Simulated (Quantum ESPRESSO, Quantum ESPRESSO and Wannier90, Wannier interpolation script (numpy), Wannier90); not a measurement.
# CrTe: cost and accuracy of the Hall conductivities

Aim: repeat the whole chain for CrTe with tighter settings, and see what each step buys.

Method: PBE, plane waves, spinors with spin–orbit coupling; Wannier interpolation, in Quantum ESPRESSO and Wannier90.

**1. Starting point**

Symmetry: P6_3/mmc, No. 194, hexagonal system. Conventional cell: a = 3.981 Å, b = 3.981 Å, c = 6.211 Å, α = 90.00°, β = 90.00°, γ = 120.00°. Nearest to Cr lie 6 Te at 2.77 Å and 2 Cr at 3.11 Å. Nearest to Te lie 6 Cr at 2.77 Å. Farther neighbours and most contacts between anions are not listed.

The cell is taken from the Crystallography Open Database. 

**2. Self-consistent run, Quantum ESPRESSO**

Anomalous and spin Hall currents need spin–orbit coupling here, so the states are spinors from the start. The run fixes the density and the energy scale for the windows of the Wannier step. With the coupling on, the direction of the moments lowers the symmetry and decides which components may be finite.

Starting order: parallel moments, majority spin along (0.00, 0.00, 1.00).

Contents of scf.in:

```
&control
  calculation = 'scf', prefix = 'w', outdir = './tmp', pseudo_dir = './pseudo'
/
&system
  ibrav = 0, nat = 4, ntyp = 2
  ecutwfc = 71
  occupations = 'smearing', smearing = 'fd', degauss = 0.003675
  nbnd = 79
  noncolin = .true., lspinorb = .true.
  starting_magnetization(1) = 0.321, angle1(1) = 0.0000, angle2(1) = 0.0000
/
&electrons
  conv_thr = 1e-09, mixing_beta = 0.4, mixing_mode = 'plain', electron_maxstep = 100
/
CELL_PARAMETERS angstrom
 3.98100000 0.00000000 0.00000000
 -1.99050000 3.44764713 0.00000000
 0.00000000 0.00000000 6.21100000
ATOMIC_SPECIES
 Cr 1.0 Cr.upf
 Te 1.0 Te.upf
ATOMIC_POSITIONS crystal
 Cr 0.00000000 0.00000000 0.00000000
 Cr 0.00000000 0.00000000 0.50000000
 Te 0.33333333 0.66666667 0.25000000
 Te 0.66666667 0.33333333 0.75000000
K_POINTS automatic
 5 5 3 0 0 0
```

Started as:

```
$ OMP_NUM_THREADS=1 mpirun -n 4 pw.x -nk 4 -in scf.in > scf.out
```

The program printed:

```text
[excerpt: banner, timings and solver notes left out]
Program PWSCF v.7.5 starts
     bravais-lattice index     =            0
     lattice parameter (alat)  =       7.5230  a.u.
     unit-cell volume          =     575.2718 (a.u.)^3
     number of atoms/cell      =            4
     number of atomic types    =            2
     number of electrons       =        60.00
     number of Kohn-Sham states=           79
[...]
Called by *egterg:
     Called by h_psi:
                                        0.00s GPU  (     190 calls)
     General routines
     Parallel routines
=------------------------------------------------------------------------------=
   JOB DONE.
=------------------------------------------------------------------------------=
=------------------------------------------------------------------------------=
   JOB DONE.
=------------------------------------------------------------------------------=
[key lines of the parts left out:]
total magnetization       =    -0.00     0.00     7.35 Bohr mag/cell
!    total energy              =    -775.21785754 Ry
the Fermi energy is    13.6634 ev
convergence has been achieved in  11 iterations
```

Wall time 74 s (4 MPI ranks of Arm Neoverse V1, shared host).

Read from the output:

| Property | Result |
| --- | --- |
| Fermi energy | 13.66 eV |
| magnetization | 0, 0, 7.35 μB |
| absolute magnetization | 7.86 μB |

The run ends ferromagnetic, in the typed pattern.

**3. States on the Wannier mesh**

This interface needs every point of a uniform mesh, without symmetry, and many empty states for the outer window.

Contents of nscf.in:

```
&control
  calculation = 'nscf', prefix = 'w', outdir = './tmp', pseudo_dir = './pseudo', verbosity = 'low'
/
&system
  ibrav = 0, nat = 4, ntyp = 2
  ecutwfc = 71
  occupations = 'smearing', smearing = 'fd', degauss = 0.003675
  nbnd = 98
  noncolin = .true., lspinorb = .true.
  starting_magnetization(1) = 0.321, angle1(1) = 0.0000, angle2(1) = 0.0000
  nosym = .true., noinv = .true.
/
&electrons
  conv_thr = 1e-09, mixing_beta = 0.4, mixing_mode = 'plain', electron_maxstep = 100, diago_full_acc = .true.
/
CELL_PARAMETERS angstrom
 3.98100000 0.00000000 0.00000000
 -1.99050000 3.44764713 0.00000000
 0.00000000 0.00000000 6.21100000
ATOMIC_SPECIES
 Cr 1.0 Cr.upf
 Te 1.0 Te.upf
ATOMIC_POSITIONS crystal
 Cr 0.00000000 0.00000000 0.00000000
 Cr 0.00000000 0.00000000 0.50000000
 Te 0.33333333 0.66666667 0.25000000
 Te 0.66666667 0.33333333 0.75000000
K_POINTS crystal
27
 0.0000000000 0.0000000000 0.0000000000 0.03703704
 0.0000000000 0.0000000000 0.3333333333 0.03703704
 0.0000000000 0.0000000000 0.6666666667 0.03703704
 ... (the rest of the uniform mesh)
```

Started as:

```
$ OMP_NUM_THREADS=1 mpirun -n 4 pw.x -nk 4 -in nscf.in > nscf.out
```

The program printed:

```text
[excerpt: banner, timings and solver notes left out]
[banner, memory and clock lines left out]
     bravais-lattice index     =            0
     lattice parameter (alat)  =       7.5230  a.u.
     unit-cell volume          =     575.2718 (a.u.)^3
     number of atoms/cell      =            4
     number of atomic types    =            2
     number of electrons       =        60.00
     number of Kohn-Sham states=           98
     kinetic-energy cutoff     =      71.0000  Ry
     charge density cutoff     =     284.0000  Ry
[...]
14.8722  15.2080  15.5530  15.5884  15.9831  16.0389  16.7696  17.0430
    17.0619  18.2448  18.2999  18.3613  19.2843  19.2897  19.7027  20.5514
    21.1540  21.3355  21.5916  21.7082  21.8346  21.9924  22.1589  22.3570
    23.6332  23.6466  24.3440  24.3559  26.0178  26.0678  26.8588  26.8903
    27.9428  28.5556
     the Fermi energy is    13.5129 ev
     (compare with:    13.6634 eV, computed in scf)
     XML data file, pseudopotentials, collected wavefunctions
                                        0.00s GPU  (     261 calls)
                                        0.00s GPU  (     261 calls)
```

It took 2.3 min on 4 MPI ranks.

**4. The interface to Wannier90**

Overlaps between neighbouring points give spreads and the position operator; the spin matrices serve the spin current.

Contents of pw2wan.in:

```
&inputpp
  outdir = './tmp', prefix = 'w', seedname = 'w'
  write_mmn = .true., write_amn = .true., write_spn = .true., spn_formatted = .true.
/
```

Started as:

```
$ OMP_NUM_THREADS=1 mpirun -n 4 pw2wannier90.x -in pw2wan.in > pw2wannier90.out
```

The program printed:

```text
[excerpt: banner, timings and solver notes left out]
[banner, memory and clock lines left out]
     Reading nscf_save data
     ./tmp/w.save/
     IMPORTANT: XC functional enforced from input :
     Exchange-correlation= PBE
                           (   1   4   3   4   0   0   0)
     Any further DFT definition will be discarded
     Please, verify this is what you really want
     Reading collected, re-writing distributed wavefunctions
      Spin CASE ( non-collinear )
  Wannier mode is: standalone
  -----------------
  *** Reading nnkp
  -----------------
[...]
0.000000    0.000000    0.000000  2  1  1    1.000000
[... cut ...]
  *** Compute  A projections
  Number of local k points =       27
  AMN calculated
  ---------------
  *** Compute  M
  ---------------
  Number of local k points =       27
  MMN calculated
  ------------------
  *** Compute  Spin
  ------------------
  Number of local k points =       27
  SPIN calculated
  *** Orbital terms are not computed
  *** SHC terms are not computed
  ----------------
  *** Write bands
  ----------------
  *** Plot info is not printed
  *** Parity info is not printed
  ------------
  *** Stop pp
  ------------
     Internal routines:
     Internal routines:
```

Elapsed: 28 s, on 4 MPI ranks; 1.8 min of CPU time.

**5. Wannier90**

The subspace is chosen for smoothness across the zone with the frozen states kept; with no localisation steps the functions are the projections of the trial orbitals on that subspace.

Contents of w.win:

```
num_wann = 40
num_bands = 62
exclude_bands = 1-36
dis_win_max = 23.72
dis_froz_max = 15.66
dis_num_iter = 100
dis_conv_tol = 1e-7
dis_mix_ratio = 0.8
num_iter = 0
conv_tol = 1e-6
conv_window = 4
num_print_cycles = 50
guiding_centres = true
spinors = true
spn_formatted = true
write_u_matrices = true
begin projections
f=0.000000,0.000000,0.000000:s;d
f=0.000000,0.000000,0.500000:s;d
f=0.333333,0.666667,0.250000:s;p
f=0.666667,0.333333,0.750000:s;p
end projections
begin unit_cell_cart
ang
 3.98100000 0.00000000 0.00000000
 -1.99050000 3.44764713 0.00000000
 0.00000000 0.00000000 6.21100000
end unit_cell_cart
begin atoms_frac
Cr 0.00000000 0.00000000 0.00000000
Cr 0.00000000 0.00000000 0.50000000
Te 0.33333333 0.66666667 0.25000000
Te 0.66666667 0.33333333 0.75000000
end atoms_frac
mp_grid = 3 3 3
begin kpoints
 0.0000000000 0.0000000000 0.0000000000
 0.0000000000 0.0000000000 0.3333333333
 0.0000000000 0.0000000000 0.6666666667
 ... (the rest of the uniform mesh)
end kpoints
```

Started as:

```
$ OMP_NUM_THREADS=1 mpirun -n 4 wannier90.x w > wannier90.out
```

The program printed:

```text
[excerpt: banners, tables of k-points and intermediate centres left out]
                                    SYSTEM
                                    ------
                              Lattice Vectors (Ang)
                    a_1     3.981000   0.000000   0.000000
                    a_2    -1.990500   3.447647   0.000000
                    a_3     0.000000   0.000000   6.211000
                   Unit Cell Volume:      85.24649  (Ang^3)
                        Reciprocal-Space Vectors (Ang^-1)
                    b_1     1.578293   0.911228  -0.000000
[...]
 All done: wannier90 exiting
```

Wannier90's subspace iteration was stopped at its cap, which is common practice; the check of the interpolation is the first test of the model.

Read from the output:

- gauge-invariant spread: 48.50 Å²
- diagonal spread: 3.517 Å²
- off-diagonal spread: 31.73 Å²
- total spread: 83.75 Å²

Interpolated by postw90 (geninterp) along a path through the zone, the model misses the run's bands near the Fermi energy by 54 meV r.m.s. (308 meV at most).

**6. Berry-phase sums**

The Berry curvature peaks sharply where spin–orbit coupling splits states near the Fermi energy, so the sum is repeated on finer meshes, and a temperature smooths the occupation step.

A script takes Wannier90's subspace and gauge as they are, with no iterations of its own, and reads the exact spin matrices. Pairs of states closer than 0.02 eV are damped in the spin and orbital sums (the key broadening serves the optics alone). Meshes are rounded to multiples of the Wannier mesh, and the results are averaged over the point group, which imposes its zeros and equalities. Vectors are given as (σ_yz, σ_zx, σ_xy). The axis is that of the majority spin, which the programs print as a positive magnetization (up less down electrons); the magnetic moment of electrons points against their spin, so papers that count along it give the other sign.

Contents of berry.in:

```
seed = w
model = wannier90
reduce_mesh = true
fermi_energy = 13.66339
temperature = 300
threads = 4
electrons = 24
moments = -0.000 0.000 3.455  0.000 -0.000 3.455  -0.000 -0.000 -0.090  0.000 -0.000 -0.090
meshes = 24 24 24  51 51 51  75 75 75
outer_window = -0.24 23.72
frozen_window = -0.24 15.66
broadening = 0.05
plane = -0.5 -0.0 -0.5  1 0 0  0 0 1
plane_points = 61
node_window = 0.2
node_mesh = 10
```

Started as:

```
$ python berry.py berry.in
```

The program printed:

```text
Wannier interpolation of Berry-phase quantities

 bands 62, functions 40, k-points 27 (3 3 3), neighbours 8
 states in the outer window: 52 to 60; frozen: 30 to 33
 subspace: Omega_I = 48.4983 A^2 [...]; least singular value of the projections 2.99e-09; [...]; share on the trial orbitals 0.9318
 total spread 83.7499 A^2
   n      centre (A)                     spread (A^2)
   1    0.0019    0.0002   -0.7416     6.0968
   2    0.0000    0.0001    1.1856     5.9867
   3    0.0000    0.0000   -0.0144     0.8470
   4    0.0000    0.0000    0.0927     1.9632
   5    0.0000   -0.0011   -0.0043     0.8760
   6    0.0000    0.0014    0.0043     1.1514
[...]
sums are averaged over 24 operations of the point group (12 with time reversal)
 Fermi level of the model for 24 electrons at 300 K: 13.7224 eV (+59 meV from the typed one)
 model ready after 5 s

 anomalous Hall conductivity at the Fermi level (S/cm)
   mesh            T = 0: yz          zx          xy    |  T: yz          zx          xy       seconds   points summed
   24   24   24          0.0         0.0        81.2  |         0.0         0.0       130.4      13.1     13824
   51   51   51          0.0         0.0        88.0  |         0.0         0.0        39.4       7.8      8019
   75   75   75          0.0         0.0       -16.0  |         0.0         0.0        92.3      21.5     22815
 mesh 24 24 24: spin Hall z:xy x:yz y:zx     -39.6     128.7      92.5; orbital     445.7     548.7     861.4; Nernst   0.000   0.000  -2.759
 mesh 51 51 51: spin Hall z:xy x:yz y:zx     -10.8     144.9     100.2; orbital     430.9     541.1     852.1; Nernst   0.000   0.000  -2.977
 mesh 75 75 75: spin Hall z:xy x:yz y:zx     -28.4     150.2     101.5; orbital     429.6     539.6     854.1; Nernst   0.000   0.000  -2.770
 largest part removed by the averaging on the shifted mesh 24 24 24 (noise of model and mesh): ahc 16, shc 7, ohc 8

 at the Fermi level, T = 300 K: states below 24.000, density of states 2.484 /eV a cell
 anomalous Nernst conductivity yz zx xy (A/(m K)):     0.000     0.000    -2.770
 plasma energies xx yy zz (eV):    3.698    3.698    4.830
 spin moment of the model (muB):    0.000    0.000    7.324
 orbital moment about the atoms (muB):   0.0000   0.0000   0.0001
 spin Hall conductivity ((hbar/e) S/cm); rows current, columns field
   x         0.0        0.0        0.0
             0.0        0.0      150.2
             0.0     -101.5        0.0
   y         0.0        0.0     -150.2
             0.0        0.0        0.0
           101.5        0.0        0.0
   z         0.0      -28.4        0.0
            28.4        0.0        0.0
             0.0        0.0        0.0
 orbital (atom-centred) Hall conductivity ((hbar/e) S/cm); rows current, columns field
   x         0.0        0.0        0.0
             0.0        0.0      539.6
             0.0     -854.1        0.0
   y         0.0        0.0     -539.6
             0.0        0.0        0.0
           854.1        0.0        0.0
   z         0.0      429.6        0.0
          -429.6        0.0        0.0
             0.0        0.0        0.0
[...]
curvature map on 61 x 61 points: largest |Omega| x y z (A^2)    39911.5    27165.3     1149.8

 touching points of neighbouring bands within 0.2 eV: 12 found (8 s; the search isn't exhaustive)
    k (fractional)              lower band  E-EF (eV)  Chern number
  -0.4039  -0.0061  -0.4410       24       0.175 line or unresolved
  -0.2969   0.0039  -0.4991       23      -0.073 line or unresolved
   0.0036   0.2969  -0.4991       23      -0.061 line or unresolved
   0.3376  -0.0136   0.4837       24       0.083       +1
  -0.0571  -0.4533  -0.4083       24       0.165 line or unresolved
   0.4095   0.0289   0.4334       24       0.176 line or unresolved
  -0.3386   0.3210  -0.4778       24       0.080       -1
  -0.0026  -0.4878   0.4370       24       0.193 line or unresolved
  -0.0075   0.4094  -0.4400       24       0.171 line or unresolved
  -0.0138   0.3375  -0.4833       24       0.083       -1
  -0.1000  -0.1387  -0.2713       23      -0.150       -1
   0.3210  -0.3386   0.4779       24       0.081       +1

 done after 61 s
```

The job ended after 61 s (4 threads; peak memory 0.29 GiB; 3.3 min of CPU time).

The model misses the run's bands near the Fermi energy by more than 50 meV r.m.s. or 400 meV, so its sums are not taken as properties.

Read from the output:

```yaml
least_singular_value_of_the_projections: 2.99e-9
miss_along_the_path_near_the_fermi_energy_r_m_s: 0.0539 eV
miss_along_the_path_near_the_fermi_energy_largest: 0.308 eV
```

**7. The state with spin–orbit coupling, Quantum ESPRESSO**

The chain is run anew with the cutoff, the self-consistent mesh, the Wannier mesh and the top of the frozen window raised together, so their effects aren't told apart.

Starting order: parallel moments, majority spin along (0.00, 0.00, 1.00).

scf.in: that of step 2 with these lines changed.

```diff
@@ -5,3 +5,3 @@
   ibrav = 0, nat = 4, ntyp = 2
-  ecutwfc = 71
+  ecutwfc = 80
   occupations = 'smearing', smearing = 'fd', degauss = 0.003675
@@ -27,2 +27,2 @@
 K_POINTS automatic
- 5 5 3 0 0 0
+ 6 6 4 0 0 0
```

Started as:

```
$ OMP_NUM_THREADS=1 mpirun -n 4 pw.x -nk 4 -in scf.in > scf.out
```

The program printed:

```text
[excerpt: banner, timings and solver notes left out]
[banner, memory and clock lines left out]
     bravais-lattice index     =            0
     lattice parameter (alat)  =       7.5230  a.u.
     unit-cell volume          =     575.2718 (a.u.)^3
     number of atoms/cell      =            4
     number of atomic types    =            2
     number of electrons       =        60.00
[...]
xc contribution           =    -151.90023216 Ry
     ewald contribution        =    -485.94229085 Ry
     total magnetization       =     0.00    -0.00     7.51 Bohr mag/cell
     absolute magnetization    =     7.96 Bohr mag/cell
     convergence has been achieved in  11 iterations
     XML data file, charge density, pseudopotentials, collected wavefunctions
                                        0.00s GPU  (     391 calls)
                                        0.00s GPU  (     391 calls)
[key lines of the parts left out:]
!    total energy              =    -775.23104800 Ry
the Fermi energy is    13.6928 ev
```

The job ended after 3.1 min (4 MPI ranks; 12 min of CPU time).

Numbers from this step:

- Fermi energy: 13.69 eV
- magnetization: 0, 0, 7.51 μB
- absolute magnetization: 7.96 μB

The run ends ferromagnetic, in the typed pattern.

Against the run before, the free energy moves by -45 meV an atom.

**8. Wannier90**

Wannier90 is run for this member, with no localisation steps.

w.win: that of step 5 with these lines changed.

```diff
@@ -3,4 +3,4 @@
 exclude_bands = 1-36
-dis_win_max = 23.72
-dis_froz_max = 15.66
+dis_win_max = 23.73
+dis_froz_max = 16.69
 dis_num_iter = 100
@@ -34,3 +34,3 @@
 end atoms_frac
-mp_grid = 3 3 3
+mp_grid = 4 4 3
 begin kpoints
```

Started as:

```
$ OMP_NUM_THREADS=1 mpirun -n 4 wannier90.x w > wannier90.out
```

The program printed:

```text
[excerpt: banners, tables of k-points and intermediate centres left out]
                                    SYSTEM
                                    ------
                              Lattice Vectors (Ang)
                    a_1     3.981000   0.000000   0.000000
                    a_2    -1.990500   3.447647   0.000000
                    a_3     0.000000   0.000000   6.211000
                   Unit Cell Volume:      85.24649  (Ang^3)
                        Reciprocal-Space Vectors (Ang^-1)
                    b_1     1.578293   0.911228  -0.000000
[...]
 All done: wannier90 exiting
```

Wannier90's subspace iteration was stopped at its cap, which is common practice; the check of the interpolation is the first test of the model.

Read from the output:

| Item | Value |
| --- | --- |
| gauge-invariant spread | 57.98 Å² |
| diagonal spread | 2.140 Å² |
| off-diagonal spread | 36.58 Å² |
| total spread | 96.70 Å² |

Interpolated by postw90 (geninterp) along a path through the zone, the model misses the run's bands near the Fermi energy by 43 meV r.m.s. (276 meV at most).

(Continued in part 2 of 2.)

[Logs and program files are shortened in this print: banners, set-up blocks, solver, clock and traceback lines can be left out without a mark of their own.]

[Logs are printed without paths, hosts, clocks, repeated set-up lines and the standing remarks that a program may print on its own settings, such as how far it seeks lower states.]

[Hosts, paths, dates, database ids (printed as entryN), source tags and the programs' standing remarks are cut or masked in the printed files.]

[Where a cell is said to come from a database of computed structures, the database is the Materials Project.]

[Lattice constants of own cells that a recipe calls measured were typed without a cited source.]
